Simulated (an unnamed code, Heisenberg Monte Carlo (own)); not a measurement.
# hypothetical InFe3Bi: the spin model worked by hand

Task: from a short table of exchange couplings for hypothetical InFe3Bi, derive the molecular field and what follows from it.

Method: PBE; plane-wave spin-polarised DFT, collinear, default PAW files, exchange couplings from one run's states, in the unnamed code.

In doubt: warnings of the run leave room for a lower electronic state (unnamed code), so energies may not be the lowest and differences between runs may mislead; couplings from runs with rigid moments are approximate, which bears on exchange couplings and what follows from them.

## (1) The starting structure

The structure is cubic, space group Pm-3m (No. 221). The conventional cell has a = 4.963 Å, b = 4.963 Å, c = 4.963 Å, α = 90.00°, β = 90.00°, γ = 90.00°. Nearest to In lie 12 Fe at 3.51 Å. Fe has 2 Bi at 2.48 Å and 4 In at 3.51 Å and 8 Fe at 3.51 Å nearest. Bi has 6 Fe at 2.48 Å nearest. Relaxed from a cell built as: invented: InCo3N (Pm-3m) with Fe for Co, Bi for N. Farther neighbours are not listed.

## (2) The couplings

Input file input.yaml:

```yaml
crystal:
  lattice:
    - [4.96308872, 0.0, 0.0]
    - [0.0, 4.96308872, 0.0]
    - [0.0, 0.0, 4.96308872]
  atoms:
    - { symbol: In, position: [0.0, 0.0, 0.0] }
    - { symbol: Fe, position: [0.5, 0.5, 0.0], spin: 2.8 }
    - { symbol: Fe, position: [0.5, 0.0, 0.5], spin: 2.8 }
    - { symbol: Fe, position: [0.0, 0.5, 0.5], spin: 2.8 }
    - { symbol: Bi, position: [0.5, 0.5, 0.5] }
magnetization:
  spin_polarized: true
kpoints:
  mp_grid: { grid: [8, 8, 8] }
  band_path:
    path:
      - [0.0, 0.0, 0.0]
      - [0.0, 0.5, 0.0]
      - [0.5, 0.5, 0.0]
      - [0.0, 0.0, 0.0]
      - [0.5, 0.5, 0.5]
      - [0.0, 0.5, 0.0]
      - [0.5, 0.5, 0.5]
    npoints: 11
hamiltonian:
  xc: pbe
scf:
  occupations: { method: fermi_dirac, width: 0.05 }
  lower_state_search: "off"
output:
  write_bands: true
  eigenstates:
    nscf_kmesh: { grid: [8, 8, 8] }
    top_band: c57
    exchange_couplings: { magnetic: [{ species: Fe }] }
checkpoint:
  read: ground.run
```

Started as:

```console
dft run input.yaml --threads 2 --pin off --max-ram 5120MiB --backend cpu --events-out ev --progress --plain --runs-dir out
```

Numbers of over 12 decimals in the logs are rounded to 6 here.

The log of the run:

```text
Engine: dft, aarch64-unknown-linux-gnu
Pseudopotentials: kind: paw
Pseudopotential: In, paw, valence charge 13, recommended cutoff 420 eV (normal), In.paw
Pseudopotential: Fe, paw, valence charge 16, recommended cutoff 420 eV (normal), Fe.paw
Pseudopotential: Bi, paw, valence charge 15, recommended cutoff 420 eV (normal), Bi.paw
Functional definition: PBE
  parameter kappa = 0.804
[...]
k-point 0 ↑: bands = [... 34 lower, 7.0253, 7.4517, 7.4517, 7.4632, 7.4632, 7.4632, 7.6053, 8.6963, ... 9 higher]
  k-point 1 ↑: bands = [... 34 lower, 7.0866, 7.4523, 7.4632, 7.5540, 7.5881, 7.6448, 7.6448, 8.8155, ... 9 higher]
  k-point 2 ↑: bands = [... 34 lower, 7.1009, 7.4493, 7.4534, 7.4633, 7.5388, 8.0310, 8.0310, 8.9336, ... 9 higher]
  k-point 34 ↓: bands = [... 34 lower, 9.3558, 9.3558, 10.1567, 10.1567, 10.1567, 10.2956, 10.2956, 10.5020, ... 9 higher]
[key lines of the parts left out:]
SCF converged after 3 iterations
Magnetization: 8.2640 μB (42.1320 up, 33.8680 down)
Free energy (F): -31429.133914 eV
Fermi energy:    9.555424 eV
```

The job ended after 15 min (2 threads of Arm Neoverse V2, shared host; peak memory 2.4 GiB).

This run about the ferromagnetic state, at constrained moments, gave the couplings below. The convention is E = −Σ J_ij e_i·e_j over ordered pairs of unit vectors, so every pair counts twice and J > 0 favours parallel moments. The Fe atoms that carry the moments see the same couplings, so one of them stands for all; s is +1 for neighbours whose moment is parallel in this state and −1 for opposed ones.

```csv
distance (Å),neighbours z,s,J (meV)
3.51,8,+1,8.49
4.96,4,+1,0.637
4.96,2,+1,2.55
6.08,16,+1,0.465
7.02,4,+1,3.18
7.02,8,+1,0.31
7.85,16,+1,-0.0353
8.60,8,+1,0.372
9.29,32,+1,0.387
9.93,4,+1,-0.457
9.93,2,+1,-0.211
```

Shells beyond 9.93 Å are left out: from this cut on the running sum stays, over the next shells, within 2.5 % of the sum out to 10.5 Å, so closeness to the program's value is partly built in; the exercise shows the formula.

## (3) Mean-field temperature

Replace the neighbours of one spin by their thermal mean, ⟨e_j⟩ = s_j m ẑ. Since each pair enters the energy twice, the spin feels E = −h e_z with h = 2 J₀ m and J₀ = Σ z s J. A classical unit vector in this field has m = L(h/k_BT), and the Langevin function starts as L(x) ≈ x/3. A solution with m ≠ 0 first appears where 2 J₀/(3 k_BT) = 1.

| distance (Å) | z × s × J | term (meV) | running J₀ (meV) | 2 J₀/3k_B (K) |
| --- | --- | --- | --- | --- |
| 3.51 | 8 × (+1) × (8.49) | 67.9 | 67.9 | 525 |
| 4.96 | 4 × (+1) × (0.637) | 2.55 | 70.5 | 545 |
| 4.96 | 2 × (+1) × (2.55) | 5.1 | 75.6 | 585 |
| 6.08 | 16 × (+1) × (0.465) | 7.44 | 83.0 | 642 |
| 7.02 | 4 × (+1) × (3.18) | 12.7 | 95.7 | 741 |
| 7.02 | 8 × (+1) × (0.31) | 2.48 | 98.2 | 760 |
| 7.85 | 16 × (+1) × (-0.0353) | -0.565 | 97.6 | 755 |
| 8.60 | 8 × (+1) × (0.372) | 2.98 | 101 | 778 |
| 9.29 | 32 × (+1) × (0.387) | 12.4 | 113 | 874 |
| 9.93 | 4 × (+1) × (-0.457) | -1.83 | 111 | 860 |
| 9.93 | 2 × (+1) × (-0.211) | -0.422 | 111 | 857 |

With k_B = 0.08617 meV/K: T = 2 × 110.8 / (3 × 0.08617) = 857 K. The program, summing all shells, gives 856 K.

## (4) Energies of other orders

The energy of a collinear order is −Σ z s J a spin, with the signs s of that order. Summed by program over every pair out to 10.5 Å, against the free energies of self-consistent runs at a smearing of 0.05 eV (meV a magnetic atom, above «ferro +++»; q in fractions of the reciprocal vectors of the smallest cell):

| typed order | from the couplings | self-consistent | largest moment (μB) |
| --- | --- | --- | --- |
| antiferro q=(0,0,1/2) +−+−+− | 101 | 95.1 | 2.71 |
| antiferro q=(0,0,1/2) +−+−−+ | 132 | 97.2 | 2.74 |

## (5) What came out

* J₀ from the table: 111 meV
* mean-field temperature by hand: 857 K
* mean-field temperature of the program: 856 K

What this shows: The table gives J₀ = 111 meV and a mean-field temperature of 857 K, 0.12 % from the program's value. Summed by distance, the neighbours at 3.51 Å support the order most, with 67.9 meV. The couplings miss the energies of the other orders by up to 36 %; leaving out the last 1 Å of pairs moves the sums by up to 2.56 meV. Fluctuations lower the estimate: 731 K by Tyablikov, 698 K by Monte Carlo (own code), smoothed heat-capacity peak and 787 K by its susceptibility peak, against 856 K in mean field.

**Limits.** In sibling runs with other settings (the kind of rotation; 1 of 1 at rigid moments) this order has 862 K in mean field. This exercise is set only for crystals whose listed pairs give the program's mean-field value within 4 %, so that agreement is no test of the method. Temperatures are for classical spins of fixed length. The program's own search for lower states was off in the run that this rests on. The compound is invented; its stability against other structures was not tested.

[Logs and program files are shortened in this print: banners, set-up blocks, solver, clock and traceback lines can be left out without a mark of their own.]

[Logs are printed without paths, hosts, clocks, repeated set-up lines and the standing remarks that a program may print on its own settings, such as how far it seeks lower states.]

[Hosts, paths, dates, database ids (printed as entryN), source tags and the programs' standing remarks are cut or masked in the printed files.]

[Where a cell is said to come from a database of computed structures, the database is the Materials Project.]
